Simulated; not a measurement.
# Cost against accuracy in the optics of TiSeS (model structure)

Aim: to see which settings the spectrum of TiSeS (model structure) depends on, and what each costs. The structure is a model built here, which may or may not match a known phase.

Calculated with an electronic-structure code; DFT, PBE, plane-wave PAW, default files, scalar-relativistic, independent-particle optical response without local fields.

## (1) Starting point

The cell holds 3 atoms: 1 Se, 1 Ti and 1 S. Cell: a = 3.470 Å, b = 6.011 Å, c = 30.041 Å, α = 90.0°, β = 90.0°, γ = 30.0°. The S of the upper face replaced by Se in a single layer of TiS2. Vacuum lies along c. The height across the vacuum is the one that the program set for its solve, not the one typed.

As a file:

```cif
data_structure
_symmetry_space_group_name_H-M 'P 1'
_symmetry_Int_Tables_number 1
_cell_length_a 3.4703
_cell_length_b 6.0108
_cell_length_c 30.0408
_cell_angle_alpha 90.000
_cell_angle_beta 90.000
_cell_angle_gamma 30.000
_cell_volume 313.31
loop_
_atom_site_label
_atom_site_type_symbol
_atom_site_fract_x
_atom_site_fract_y
_atom_site_fract_z
_atom_site_occupancy
Se1 Se 0.00000 0.33333 0.36835 1
Ti2 Ti 0.00000 0.00000 0.31641 1
S3 S 0.00000 0.33333 0.26448 1
```

## (2) Relaxation

The structure was built or cut out here, so it is relaxed before any spectrum is computed.

This step: DFT, PBE, plane-wave PAW, default files, scalar-relativistic, relaxation.

input.yaml

```yaml
crystal:
  lattice:
    - [3.47031445, 0.0, 0.0]
    - [5.20547166, 3.00538046, 0.0]
    - [0.0, 0.0, 19.01053585]
  atoms:
    - { symbol: Se, position: [0.0, 0.33333333, 0.58206975] }
    - { symbol: Ti, position: [0.0, 0.0, 0.5] }
    - { symbol: S, position: [0.0, 0.33333333, 0.41793025] }
  periodic: [true, true, false]
kpoints:
  mp_grid: { grid: [15, 15, 1] }
scf:
  occupations: { method: fermi_dirac, width: 0.05 }
hamiltonian:
  xc: pbe
  pseudopotentials: { kind: paw }
output:
  forces: true
  stress: true
relax:
  f_tol: 0.02
  max_steps: 50
  cell: {}
```

Command:

```
> dft run input.yaml --threads 4 --pin off --max-ram 8192MiB --backend cpu --events-out ev --progress --plain --runs-dir out
```

Numbers of over 12 decimals in the logs are rounded to 6 here.

Output:

```text
[...]
F+E_penalty+E_count = -8874.07965497 eV   max|allowed force component| = 1.782e-2 eV/Å   (the final SCF, on the basis selected at the relaxed cell)
  cell:  # Å, volume = 304.4167 Å³
    - [3.420688, 8.53640932661605e-9, 0]
    - [5.131032, 2.962403, 0]
    - [0, 0, 30.040760]
  atoms:
    - { symbol: Se, position: [0, 0.333333, 0.369906] }
    - { symbol: Ti, position: [-2.5510167707060816e-18, 7.401486844322395e-17, 0.313181] }
    - { symbol: S, position: [0, 0.333333, 0.266151] }
[key lines of the parts left out:]
SCF converged after 7 iterations
Free energy (F): -8874.079655 eV
Fermi energy:    -6.002865 eV
P = ½ c Tr σ = -0.0311 N/m
```

It took 21 s on 4 threads of Intel Xeon Platinum 8375C at 2.90GHz (Ice Lake), shared host; peak memory 0.78 GiB; 81 s of CPU time.

With the open boundary the program solves in a cell lengthened to 30.0 Å along the normal; volumes below are of that cell.

Relaxation path:

```csv
step,energy less that of the first step (eV),largest force component (eV/Å),volume (Å³)
1,0.0000,1.7975,313.31
2,-0.1490,0.2180,305.35
3,-0.1483,0.2372,305.52
4,-0.1519,0.0178,304.42
5*,-0.1518,0.0178,304.42
```

Relaxation steps marked * repeat the geometry before them on a plane-wave basis chosen anew for their cell, so energy and pressure can jump there. Relaxation step 3 was tried and not accepted.

Forces are held to the 6 operations that the run works with; a distortion that breaks them can't arise in this run.

```csv
cell as run,before,after,change
a (Å),3.470,3.421,-1.4 %
b (Å),6.011,5.925,-1.4 %
```

The atoms that moved most (Å, along periodic axes as changes of fractional coordinates times the final cell, across vacuum about the mean position):

```csv
atom,dx,dy,dz,length
Ti2,0.000,0.000,-0.097,0.097
S3,0.000,0.000,0.050,0.050
Se1,0.000,0.000,0.047,0.047
```

The relaxed structure:

```xyz
3
Lattice="3.4207 0.0000 0.0000 5.1310 2.9624 0.0000 0.0000 0.0000 30.0408" Properties=species:S:1:pos:R:3
Se    1.7103    0.9875   11.1123
Ti    0.0000    0.0000    9.4082
S     1.7103    0.9875    7.9954
```

The relaxation ends with a largest force component of 0.018 eV/Å.

## (3) Spectrum

With the density converged, the vertical transitions are summed over the zone.

This step: DFT, PBE, plane-wave PAW, default files, scalar-relativistic, independent-particle optical response without local fields.

input.yaml

```yaml
crystal:
  lattice:
    - [3.4206877955, 8.5e-09, 0.0]
    - [5.1310316858, 2.9624025421, 0.0]
    - [0.0, 0.0, 30.0407596983]
  atoms:
    - { symbol: Se, position: [0.0, 0.3333333333, 0.3699058009] }
    - { symbol: Ti, position: [0.0, 0.0, 0.3131807234] }
    - { symbol: S, position: [0.0, 0.3333333333, 0.2661505809] }
  periodic: [true, true, false]
kpoints:
  mp_grid: { grid: [15, 15, 1] }
scf:
  occupations: { method: fixed }
hamiltonian:
  xc: pbe
  pseudopotentials: { kind: paw }
output:
  optics:
    e_range: [0, 12]
    de: 0.05
    sigma: 0.1
    nscf_kmesh: { grid: [27, 27, 1] }
    bands: { spectra_wanted_up_to: 12 }
```

Output:

```text
[...]
Crystal: 3 atoms, lattice volume = 304.417 Å³
Basis set: ecut = 420 eV, 5921 PW (Γ)
Bands: 21, of which v1, the nominal top of the filled ones, is band 17 counted from 1 (16 counted from 0)
[...]
k-points: 27 of 225 (time reversal used)
[...]
SCF 1 converged in 14 iterations: F = -8874.079645 eV  dr2 = 8.07e-12
[...]
SCF converged after 14 iterations
Free energy (F): -8874.079645 eV
[...]
Fermi energy:    -6.262922 eV
[...]
(head of the table of spectra)
# eps_inf(xx yy zz) = 4.464232 4.464232 2.796513
# eps_inf_bands = all
# eps_inf_summed_bands(xx yy zz) = 4.451068 4.451068 2.783922
# eps_inf_completed(xx yy zz) = 4.464232 4.464232 2.796513
# k_sum = mesh_cells
# eps2_relative_error = 0.0086
# eps_inf_relative_error = 0.0040
# f_sum_n_eff(xx yy zz) = 17.620714 17.620714 17.658734 of n_electrons = 34.000000
# f_sum_n_eff_momentum_only(xx yy zz) = 17.341423 17.341423 17.376285
# n_bands = 51
# n_bands_set_by = photon_energy
# valid_up_to_ev = 15.939456
# evaluated_top_ev = 77.100000
# all_electron_strengths = true
# band_completion = completed
# lanczos_steps = 7
# wanted_up_to_ev = 12.000000
# change_inside_cells = 0.0002 (estimated)
```

Elapsed: 56 s, on 4 threads; peak memory 1.9 GiB; 3.6 min of CPU time.

Numbers from this step:

```
static polarisability along x                         : 8.281 Å
onset (0.5 % absorbance, or the direct gap if higher) : 0.9456 eV
strongest absorbance peak                             : 3.633 eV
peak absorbance                                       : 18.24 %
least direct gap on the mesh                          : 0.9456 eV
bands summed                                          : 51
spectra valid up to                                   : 15.94 eV
program's estimate of the k-sum error in Im epsilon   : 0.86 %
electrons in the f-sum                                : 17.62
```

The absorbance of the free sheet, E ∥ x or y has structure finer than the step of the table below, so its rows give means over 0.25 eV, whole bins alone (the curve runs from 0 to 12 eV). Peaks (eV: height): 1.050: 9.44, 3.000: 17.7, 3.650: 18.2, 4.500: 15.3, 5.500: 14.7, 9.150: 16.4, 11.650: 11.9.

Absorbance of the free sheet, E ∥ x or y against photon energy; means over each step:

photon energy (eV), absorbance of the free sheet, E ∥ x or y (%) and a bar:
```
     0.50        0.0 
     0.75        0.5 #
     1.00        7.5 #############
     1.25        5.8 ##########
     1.50        3.6 ######
     1.75        2.5 #####
     2.00        0.6 #
     2.25        0.8 #
     2.50        3.0 #####
     2.75       11.1 ####################
     3.00       16.6 ##############################
     3.25       13.5 ########################
     3.50       15.2 ###########################
     3.75       16.7 ##############################
     4.00       14.9 ###########################
     4.25       12.8 #######################
     4.50       13.9 #########################
     4.75        8.8 ################
     5.00        9.3 #################
     5.25       10.5 ###################
     5.50       13.6 ########################
     5.75        8.0 ##############
     6.00        4.4 ########
     6.25        3.5 ######
     6.50        2.9 #####
     6.75        3.6 #######
     7.00        4.5 ########
     7.25        4.5 ########
     7.50        3.0 #####
     7.75        2.5 #####
     8.00        6.8 ############
     8.25        9.7 #################
     8.50        9.6 #################
     8.75        9.6 #################
     9.00       14.0 #########################
     9.25       15.0 ###########################
     9.50       13.6 ########################
     9.75       13.9 #########################
    10.00       14.3 ##########################
    10.25       12.0 ######################
    10.50        9.9 ##################
    10.75       10.6 ###################
    11.00       10.5 ###################
    11.25       10.2 ##################
    11.50       10.8 ###################
    11.75       11.2 ####################
```

## (4) Biaxial strain, x +2.0 %, y +2.0 %

Deforming the cell changes overlaps and with them gaps and oscillator strengths.

Edit input.yaml of step 3 so:

```diff
@@ -2,4 +2,4 @@
   lattice:
-    - [3.4206877955, 8.5e-09, 0.0]
-    - [5.1310316858, 2.9624025421, 0.0]
+    - [3.4891015514, 8.7e-09, 0.0]
+    - [5.2336523195, 3.0216505929, 0.0]
     - [0.0, 0.0, 30.0407596983]
```

Output:

```text
[...]
Crystal: 3 atoms, lattice volume = 316.715 Å³
Basis set: ecut = 420 eV, 6191 PW (Γ)
Bands: 21, of which v1, the nominal top of the filled ones, is band 17 counted from 1 (16 counted from 0)
[...]
k-points: 27 of 225 (time reversal used)
[...]
SCF 1 converged in 16 iterations: F = -8874.048947 eV  dr2 = 4.97e-13
[...]
SCF converged after 16 iterations
Free energy (F): -8874.048947 eV
[...]
Fermi energy:    -6.399788 eV
[...]
(head of the table of spectra)
# eps_inf(xx yy zz) = 4.067763 4.067763 2.759094
# eps_inf_bands = all
# eps_inf_summed_bands(xx yy zz) = 4.054360 4.054360 2.746224
# eps_inf_completed(xx yy zz) = 4.067763 4.067763 2.759094
# k_sum = mesh_cells
# eps2_relative_error = 0.0068
# eps_inf_relative_error = 0.0039
# f_sum_n_eff(xx yy zz) = 17.548379 17.548379 17.575429 of n_electrons = 34.000000
# f_sum_n_eff_momentum_only(xx yy zz) = 17.265284 17.265284 17.297679
# n_bands = 51
# n_bands_set_by = photon_energy
# valid_up_to_ev = 15.699648
# evaluated_top_ev = 77.050000
# all_electron_strengths = true
# band_completion = completed
# lanczos_steps = 8
# wanted_up_to_ev = 12.000000
# change_inside_cells = 0.0003 (estimated)
```

Elapsed: 65 s, on 4 threads; peak memory 1.9 GiB.

This step gave:

```
static polarisability along x                         : 7.334 Å
onset (0.5 % absorbance, or the direct gap if higher) : 1.004 eV
strongest absorbance peak                             : 3.533 eV
peak absorbance                                       : 18.12 %
least direct gap on the mesh                          : 1.004 eV
spectra valid up to                                   : 15.70 eV
program's estimate of the k-sum error in Im epsilon   : 0.68 %
electrons in the f-sum                                : 17.55
```

The atoms keep their fractional positions in the strained cell; they aren't relaxed.

The absorbance of the free sheet has structure finer than the step of the table below, so its rows give means over 0.25 eV, whole bins alone (the curve runs from 0 to 12 eV). Peaks (eV: height): base run 1.050: 9.44, 3.000: 17.7, 3.650: 18.2, 4.500: 15.3, 5.500: 14.7, 9.150: 16.4, 11.650: 11.9; biaxial strain, x +2.0 %, y +2.0 % 1.150: 9.04, 2.950: 15.9, 3.550: 18.1, 4.200: 15.9, 5.300: 13.5, 8.000: 11.0, 9.050: 15.8.

The runs together. The absorbance of the free sheet by photon energy; means over each step:

```csv
photon energy (eV),base run (%),"biaxial strain, x +2.0 %, y +2.0 % (%)"
0.50,0,0
0.75,0.498,0.0172
1.00,7.49,3.75
1.25,5.79,6.93
1.50,3.57,3.92
1.75,2.55,2.84
2.00,0.640,0.726
2.25,0.774,0.842
2.50,3.04,6.08
2.75,11.1,13.5
3.00,16.6,15.0
3.25,13.5,12.6
3.50,15.2,16.8
3.75,16.7,16.2
4.00,14.9,13.4
4.25,12.8,13.7
4.50,13.9,8.84
4.75,8.84,9.35
5.00,9.31,10.6
5.25,10.5,12.7
5.50,13.6,8.79
5.75,7.96,4.72
6.00,4.38,3.10
6.25,3.46,2.46
6.50,2.87,3.69
6.75,3.63,4.17
7.00,4.47,4.66
7.25,4.51,3.22
7.50,3.01,2.66
7.75,2.51,3.42
8.00,6.78,9.74
8.25,9.70,9.44
8.50,9.57,9.02
8.75,9.56,10.3
9.00,14.0,14.9
9.25,15.0,14.1
9.50,13.6,12.7
9.75,13.9,13.2
10.00,14.3,12.3
10.25,12.0,10.3
10.50,9.90,10.2
10.75,10.6,10.3
11.00,10.5,11.0
11.25,10.2,10.3
11.50,10.8,10.4
11.75,11.2,10.8
```

The static polarisability goes from 8.28 to 7.33 Å, the least direct gap goes from 0.946 to 1.00 eV, the onset goes from 0.946 to 1.00 eV and the strongest peak goes from 3.63 to 3.53 eV, at about the same cost.

## (5) Results

```
static polarisability along x                         : 8.28 Å
onset (0.5 % absorbance, or the direct gap if higher) : 0.946 eV
strongest absorbance peak                             : 3.63 eV
peak absorbance                                       : 18.2 %
```

In words: The static polarisability moves in “biaxial strain, x +2.0 %, y +2.0 %” (-11 %). Lines 0.1 eV wide carry a tail of absorption under the direct gap, past the threshold already at 0.81 eV. Excitons and phonon-assisted transitions are missing, and so are local fields; PBE gaps are as a rule too small, which pulls the onset down and the polarisability up. In the base run ε includes the program's bounded estimate of what the bands above those summed add. In the base run the cell is 30.0 Å high, and the in-plane polarisability is (ε − 1) times that height over 4π; a run in another cell uses its own height. Besides steps told in other documents, this task had 1 step that ran out of time; those not told in a step above aren't shown.

[Logs are printed without paths, hosts, clocks, repeated set-up lines and the standing remarks that a program may print on its own settings, such as how far it seeks lower states.]

[Hosts, paths, dates, database ids (printed as entryN), source tags and the programs' standing remarks are cut or masked in the printed files.]
